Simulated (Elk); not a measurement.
## Does MnIn4 carry moments in Elk?

Wanted: the moments of MnIn4 and the energy gained by spin polarisation.

Calculated with Elk 11.2.3 (patched build); AM05; all-electron APW+lo, Dirac cores, scalar-relativistic bands.

## 1. Starting point

Symmetry: Im-3m, No. 229, cubic system. Conventional cell: a = 6.018 Å, b = 6.018 Å, c = 6.018 Å, α = 90.00°, β = 90.00°, γ = 90.00°. Nearest to Mn lie 8 In at 2.61 Å. In has 2 Mn at 2.61 Å nearest. invented: MnGa4 (Im-3m) with In for Ga. Farther neighbours are not listed.

Coordinates:

```cif
data_structure
_symmetry_space_group_name_H-M 'P 1'
_symmetry_Int_Tables_number 1
_cell_length_a 5.2113
_cell_length_b 5.2113
_cell_length_c 5.2113
_cell_angle_alpha 109.471
_cell_angle_beta 109.471
_cell_angle_gamma 109.471
_cell_volume 108.95
loop_
_atom_site_label
_atom_site_type_symbol
_atom_site_fract_x
_atom_site_fract_y
_atom_site_fract_z
_atom_site_occupancy
Mn1 Mn 0.00000 0.00000 0.00000 1
In2 In 0.00000 0.00000 0.50000 1
In3 In 0.00000 0.50000 0.00000 1
In4 In 0.50000 0.00000 0.00000 1
In5 In 0.50000 0.50000 0.50000 1
```

The cell is a made-up one and need not be a known phase.

## 2. Start 1: ferro +

Parallel moments need no larger cell; this start tests for a ferromagnetic state only.

Moments are seeded by fields in the spheres (the last three columns under atoms), set against the wanted direction and reduced each loop.

File elk.in:

```
tasks
  0
  33
  73

xctype
  100 120 135

rgkmax
  7.0

nempty
  14

swidth
  0.002

reducebf
  0.5

epsengy
  1e-05

maxscl
  100

lmaxi
  2

lmaxapw
  10

lmaxo
  8

spinpol
  .true.

sppath
  './'

avec
  -5.68571347747 5.68571347747 5.68571347747
  5.68571347747 -5.68571347747 5.68571347747
  5.68571347747 5.68571347747 -5.68571347747

atoms
  2
  'Mn.in'
  1
  0.0000000000 0.0000000000 0.0000000000   0.000000 0.000000 -0.262500
  'In.in'
  4
  0.0000000000 0.0000000000 0.5000000000   0.000000 0.000000 0.000000
  0.0000000000 0.5000000000 0.0000000000   0.000000 0.000000 0.000000
  0.5000000000 0.0000000000 0.0000000000   0.000000 0.000000 0.000000
  0.5000000000 0.5000000000 0.5000000000   0.000000 0.000000 0.000000

ngridk
  6 6 6

plot3d
  0 0 0
  1 0 0
  0 1 0
  0 0 1
  27 27 27
```

On the command line:

```sh
OMP_NUM_THREADS=4 elk
```

Numbers of over 12 decimals in the logs are rounded to 6 here.

Output:

```text
Warning(gndstate): core states of species 2 leak from the muffin-tin :   0.1906370206E-03

--- INFO.OUT ---
┌─────────────────────────┐
│ Elk code version 11.2.3 │
└─────────────────────────┘

All units are atomic (Hartree, Bohr, etc.)

┌─────────────────────────────────────────────────┐
│ Ground-state run starting from atomic densities │
└─────────────────────────────────────────────────┘

Lattice vectors :
  -5.685713477       5.685713477       5.685713477
   5.685713477      -5.685713477       5.685713477
   5.685713477       5.685713477      -5.685713477

Reciprocal lattice vectors :
  0.7549895224E-17  0.5525415000      0.5525415000
  0.5525415000      0.7549895224E-17  0.5525415000
  0.5525415000      0.5525415000      0.7549895224E-17

Unit cell volume      :    735.2159197
Brillouin zone volume :   0.3373841708

Muffin-tin inner radius fraction :   0.1000000000E-01

Nuclei treated as point charges

Species : 1 (Mn)
 parameters loaded from : Mn.in
 name : manganese
 nuclear charge    :   -25.00000000
 electronic charge :    25.00000000
 atomic mass :    100145.9370
 muffin-tin radius :    2.339506709
 number of radial points in muffin-tin :    993
 inner part over the whole radius :   0.9872760542E-02
 number on inner part of muffin-tin    :    699
 approximate nuclear radius :   0.7074591925E-04
 number of mesh points to nuclear radius :    330
 atomic positions (lattice), magnetic fields (Cartesian) :
  1 :   0.00000000  0.00000000  0.00000000    0.00000000  0.00000000 -0.26250000

Species : 2 (In)
 parameters loaded from : In.in
 name : indium
 nuclear charge    :   -49.00000000
 electronic charge :    49.00000000
 atomic mass :    209300.4102
 muffin-tin radius :    2.534465601
 number of radial points in muffin-tin :   1193
 inner part over the whole radius :   0.9882925111E-02
 number on inner part of muffin-tin    :    849
 approximate nuclear radius :   0.8768807633E-04
 number of mesh points to nuclear radius :    428
 atomic positions (lattice), magnetic fields (Cartesian) :
  1 :   0.00000000  0.00000000  0.50000000    0.00000000  0.00000000  0.00000000
  2 :   0.00000000  0.50000000  0.00000000    0.00000000  0.00000000  0.00000000
  3 :   0.50000000  0.00000000  0.00000000    0.00000000  0.00000000  0.00000000
  4 :   0.50000000  0.50000000  0.50000000    0.00000000  0.00000000  0.00000000

Total number of atoms per unit cell :    5
Total muffin-tin volume :    326.4136662
 ratio of muffin-tin to unit cell volume :   0.4439698019

Spin treatment :
 spin-polarised
 global magnetic field (Cartesian) :    0.000000000       0.000000000       0.000000000
 collinear magnetisation in z-direction

Number of Bravais lattice symmetries :   48
Number of crystal symmetries         :   48
Crystal has inversion symmetry
Real symmetric eigensolver will be used

k-point grid :      6     6     6
k-point offset :    0.000000000       0.000000000       0.000000000
k-point set is reduced with full crystal symmetry group
Total number of k-points :       16

Muffin-tin radius times maximum |G+k| :    7.000000000
 using average radius
Maximum |G+k| for APW functions       :    2.805078513
Maximum (1/2)|G+k|²                   :    3.934232732
Maximum |G| for potential and density :    12.00000000
Constant for pseudocharge density :    8
 order of it for each species :   15  15
 order of it for pair densities of each species (exact exchange by exxq0 0: 17) :    8  10
Radial integration step length :    1

G-vector grid sizes :     40    40    40
Number of G-vectors :    21457

Maximum angular momentum used for
 APW functions            :   10
 outer part of muffin-tin :    8
 inner part of muffin-tin :    2

Total nuclear charge    :   -221.0000000
Total core charge       :    130.0000000
Total valence charge    :    91.00000000
Total excess charge     :    0.000000000
Total electronic charge :    221.0000000

Effective Wigner radius, rₛ :   0.9260718288

Number of empty states         :     70
Total number of valence states :    232
Total number of core states    :    130

Third-order local-orbitals added for an l without core states : T
Total number of local-orbitals :     91

Using Libxc version 7.0.0
Exchange-correlation functional :    100   120   135
 gga_x_am05; gga_c_am05
 gradient requirement :    2
 generalised gradient approximation (GGA)

Smearing type :    3
 Fermi-Dirac
Smearing width :   0.2000000000E-02
Effective electronic temperature (K) :    631.5500496

Mixing type :    3
 Broyden mixing, J. Phys. A: Math. Gen. 17, L317 (1984)

Kohn-Sham potential initialised from atomic data

┌──────────────────────────────┐
│ Self-consistent loop started │
└──────────────────────────────┘

┌─────────────────┐
│ Loop number : 1 │
└─────────────────┘

Energies :
 Fermi                       :     0.105130
 sum of occupied eigenvalues :     -14839.285662296
 electron kinetic            :      25869.421766919
 core electron kinetic       :      24901.318464210
 Coulomb                     :     -49866.701292736
 Coulomb potential           :     -39791.354616800
 nuclear-nuclear             :     -2669.0940965415
 electron-nuclear            :     -54672.805020345
 Hartree                     :      7475.1978241506
 Madelung                    :     -29971.023984336
 xc potential                :     -917.30064924078
 xc effective B-field        :    -0.20657482602046E-01
 external B-field            :      0.000000
 exchange                    :     -652.19886802351
 correlation                 :     -19.466736426623
 electron entropic           :    -0.54480333014863E-03
 total energy                :     -24668.945675070
 (external B-field energy excluded from total)

Density of states at Fermi energy :    38.19952659
 (states/Hartree/unit cell)

Estimated indirect band gap :   0.2634019418E-02
 from k-point 14 to k-point 15
Estimated direct band gap   :   0.8755977575E-02
 at k-point 2

Charges :
 core                        :    130.0000000
 valence                     :    91.00000000
 interstitial                :    6.571750020
 muffin-tins (core leakage)
  species : 1 (Mn)
   atom 1                    :    26.45064677     ( -0.2232065928E-06)
  species : 2 (In)
   atom 1                    :    46.99440080     (  0.2004453804E-03)
   atom 2                    :    46.99440080     (  0.2004453804E-03)
   atom 3                    :    46.99440080     (  0.2004453804E-03)
   atom 4                    :    46.99440080     (  0.2004453804E-03)
 total in muffin-tins        :    214.4282500
 total calculated charge     :    220.9990435
 total charge                :    221.0000000
 error                       :   0.9564853394E-03

Moments :
[...]
atom 1                    :  -0.1684603352E-01
   atom 2                    :  -0.1684603352E-01
   atom 3                    :  -0.1684603352E-01
   atom 4                    :  -0.1684603352E-01
 total in muffin-tins        :   0.9098621321
 total moment                :   0.9048582599

┌─────────────────┐
│ Loop number : 2 │
└─────────────────┘

Energies :
 Fermi                       :     0.109786
 sum of occupied eigenvalues :     -14839.021831976
 electron kinetic            :      25876.628091102
 core electron kinetic       :      24904.119068741
 Coulomb                     :     -49866.129736662
 Coulomb potential           :     -39793.086207346
 nuclear-nuclear             :     -2669.0940965415
 electron-nuclear            :     -54669.841691359
 Hartree                     :      7472.8060512383
 Madelung                    :     -29969.586632989
 xc potential                :     -922.50232277690
 xc effective B-field        :    -0.24585127157583E-01
 external B-field            :      0.000000
 exchange                    :     -652.04139081329
 correlation                 :     -19.461289181177
 electron entropic           :    -0.46946360696207E-03
 total energy                :     -24661.004795018
 (external B-field energy excluded from total)

Density of states at Fermi energy :    32.37542412
 (states/Hartree/unit cell)

Estimated indirect band gap :   0.2092928521E-02
 from k-point 16 to k-point 12
Estimated direct band gap   :   0.1852555240E-01
 at k-point 10

Charges :
 core                        :    130.0000000
 valence                     :    91.00000000
 interstitial                :    6.677985226
 muffin-tins (core leakage)
  species : 1 (Mn)
   atom 1                    :    26.23194093     ( -0.2232062553E-06)
  species : 2 (In)
   atom 1                    :    47.02251846     (  0.2001641670E-03)
   atom 2                    :    47.02251846     (  0.2001641670E-03)
   atom 3                    :    47.02251846     (  0.2001641670E-03)
   atom 4                    :    47.02251846     (  0.2001641670E-03)
 total in muffin-tins        :    214.3220148
 total calculated charge     :    220.9990454
 total charge                :    221.0000000
 error                       :   0.9546239761E-03

Moments :
 interstitial                :  -0.2443305906E-01
 muffin-tins
  species : 1 (Mn)
   atom 1                    :    1.081932718
  species : 2 (In)
   atom 1                    :  -0.2330579062E-01
   atom 2                    :  -0.2330579062E-01
   atom 3                    :  -0.2330579062E-01
   atom 4                    :  -0.2330579062E-01
 total in muffin-tins        :   0.9887095558
 total moment                :   0.9642764968

RMS change in Kohn-Sham potential (target) :    11.82569065     (  0.1000000000E-05)
Absolute change in total energy (target)   :    7.940880052     (  0.1000000000E-04)

[... loops 3 to 23 left out ...]

┌──────────────────┐
│ Loop number : 24 │
└──────────────────┘

Energies :
 Fermi                       :     0.247782
 sum of occupied eigenvalues :     -14823.975584953
 electron kinetic            :      25867.872806036
 core electron kinetic       :      24903.284381785
 Coulomb                     :     -49867.227572617
 Coulomb potential           :     -39805.086366499
 nuclear-nuclear             :     -2669.0940965415
 electron-nuclear            :     -54658.948165644
 Hartree                     :      7460.8146895677
 Madelung                    :     -29964.684389368
 xc potential                :     -886.74510565469
 xc effective B-field        :    -0.16918459285055E-01
 external B-field            :      0.000000
 exchange                    :     -651.03509740352
 correlation                 :     -19.423493295901
 electron entropic           :    -0.81780087211320E-03
 total energy                :     -24669.814175081
 (external B-field energy excluded from total)

Density of states at Fermi energy :    60.53984296
 (states/Hartree/unit cell)

Estimated indirect band gap :   0.1571616546E-02
 from k-point 3 to k-point 10
Estimated direct band gap   :   0.5992121120E-02
 at k-point 3

Charges :
 core                        :    130.0000000
 valence                     :    91.00000000
 interstitial                :    7.713577015
 muffin-tins (core leakage)
  species : 1 (Mn)
   atom 1                    :    23.93084538     ( -0.2232062783E-06)
  species : 2 (In)
   atom 1                    :    47.33889440     (  0.1906370181E-03)
   atom 2                    :    47.33889440     (  0.1906370181E-03)
   atom 3                    :    47.33889440     (  0.1906370181E-03)
   atom 4                    :    47.33889440     (  0.1906370181E-03)
 total in muffin-tins        :    213.2864230
 total calculated charge     :    220.9991104
 total charge                :    221.0000000
 error                       :   0.8895526770E-03

Moments :
 interstitial                :  -0.5861329282E-01
 muffin-tins
  species : 1 (Mn)
   atom 1                    :   0.8884608190
  species : 2 (In)
   atom 1                    :  -0.3061536392E-01
   atom 2                    :  -0.3061536392E-01
   atom 3                    :  -0.3061536392E-01
   atom 4                    :  -0.3061536392E-01
 total in muffin-tins        :   0.7659993633
 total moment                :   0.7073860704

RMS change in Kohn-Sham potential (target) :   0.3995181171E-06 (  0.1000000000E-05)
Absolute change in total energy (target)   :   0.7490849384E-05 (  0.1000000000E-04)

Convergence targets achieved

┌──────────────────┐
│ Loop number : 25 │
└──────────────────┘

Energies :
 Fermi                       :     0.247782
 sum of occupied eigenvalues :     -14823.975577507
 electron kinetic            :      25867.872815125
 core electron kinetic       :      24903.284386014
 Coulomb                     :     -49867.227575084
 Coulomb potential           :     -39805.086363338
 nuclear-nuclear             :     -2669.0940965415
 electron-nuclear            :     -54658.948174084
 Hartree                     :      7460.8146955415
 Madelung                    :     -29964.684393415
 xc potential                :     -886.74511013649
 xc effective B-field        :    -0.16919104155171E-01
 external B-field            :      0.000000
 exchange                    :     -651.03509816881
 correlation                 :     -19.423493255056
 electron entropic           :    -0.81780438571305E-03
 total energy                :     -24669.814169188
 (external B-field energy excluded from total)

Density of states at Fermi energy :    60.54037613
 (states/Hartree/unit cell)

Estimated indirect band gap :   0.1571840110E-02
 from k-point 3 to k-point 10
Estimated direct band gap   :   0.5991602111E-02
 at k-point 3

Charges :
 core                        :    130.0000000
 valence                     :    91.00000000
 interstitial                :    7.713576742
 muffin-tins (core leakage)
  species : 1 (Mn)
   atom 1                    :    23.93084580     ( -0.2232062535E-06)
  species : 2 (In)
   atom 1                    :    47.33889437     (  0.1906370206E-03)
   atom 2                    :    47.33889437     (  0.1906370206E-03)
   atom 3                    :    47.33889437     (  0.1906370206E-03)
   atom 4                    :    47.33889437     (  0.1906370206E-03)
 total in muffin-tins        :    213.2864233
 total calculated charge     :    220.9991104
 total charge                :    221.0000000
 error                       :   0.8895525280E-03

Moments :
 interstitial                :  -0.5863892709E-01
 muffin-tins
  species : 1 (Mn)
   atom 1                    :   0.8884829342
  species : 2 (In)
   atom 1                    :  -0.3061888264E-01
   atom 2                    :  -0.3061888264E-01
   atom 3                    :  -0.3061888264E-01
   atom 4                    :  -0.3061888264E-01
 total in muffin-tins        :   0.7660074036
 total moment                :   0.7073684765

┌──────────────────────────────┐
│ Self-consistent loop stopped │
└──────────────────────────────┘

Warning : core states of species 2 leak from the muffin-tin :   0.1906370206E-03

Wrote STATE.OUT
```

Elapsed: 5.7 min, on 4 threads of Arm Neoverse V2, shared host; peak memory 0.69 GiB; 22 min of CPU time.

Spin moment in the muffin-tin sphere by atom:

| atom | spin moment in the muffin-tin sphere (μB) |
| --- | --- |
| Mn1 | 0.888 |
| In2 | -0.031 |
| In3 | -0.031 |
| In4 | -0.031 |
| In5 | -0.031 |

Read from the output:

```yaml
density_of_states_at_the_fermi_level: 2.225 states/eV/cell
moment_between_the_spheres: -0.05864 μB
magnetization: 0.7074 μB
final_state: ferromagnetic
```

After 25 cycles the largest moment stands at 0.888 μB.

(Part 1 of 2 ends here.)

[Logs and program files are shortened in this print: banners, set-up blocks, solver, clock and traceback lines can be left out without a mark of their own.]

[Logs are printed without paths, hosts, clocks, repeated set-up lines and the standing remarks that a program may print on its own settings, such as how far it seeks lower states.]

[Hosts, paths, dates, database ids (printed as entryN), source tags and the programs' standing remarks are cut or masked in the printed files.]

[Where a cell is said to come from a database of computed structures, the database is the Materials Project.]
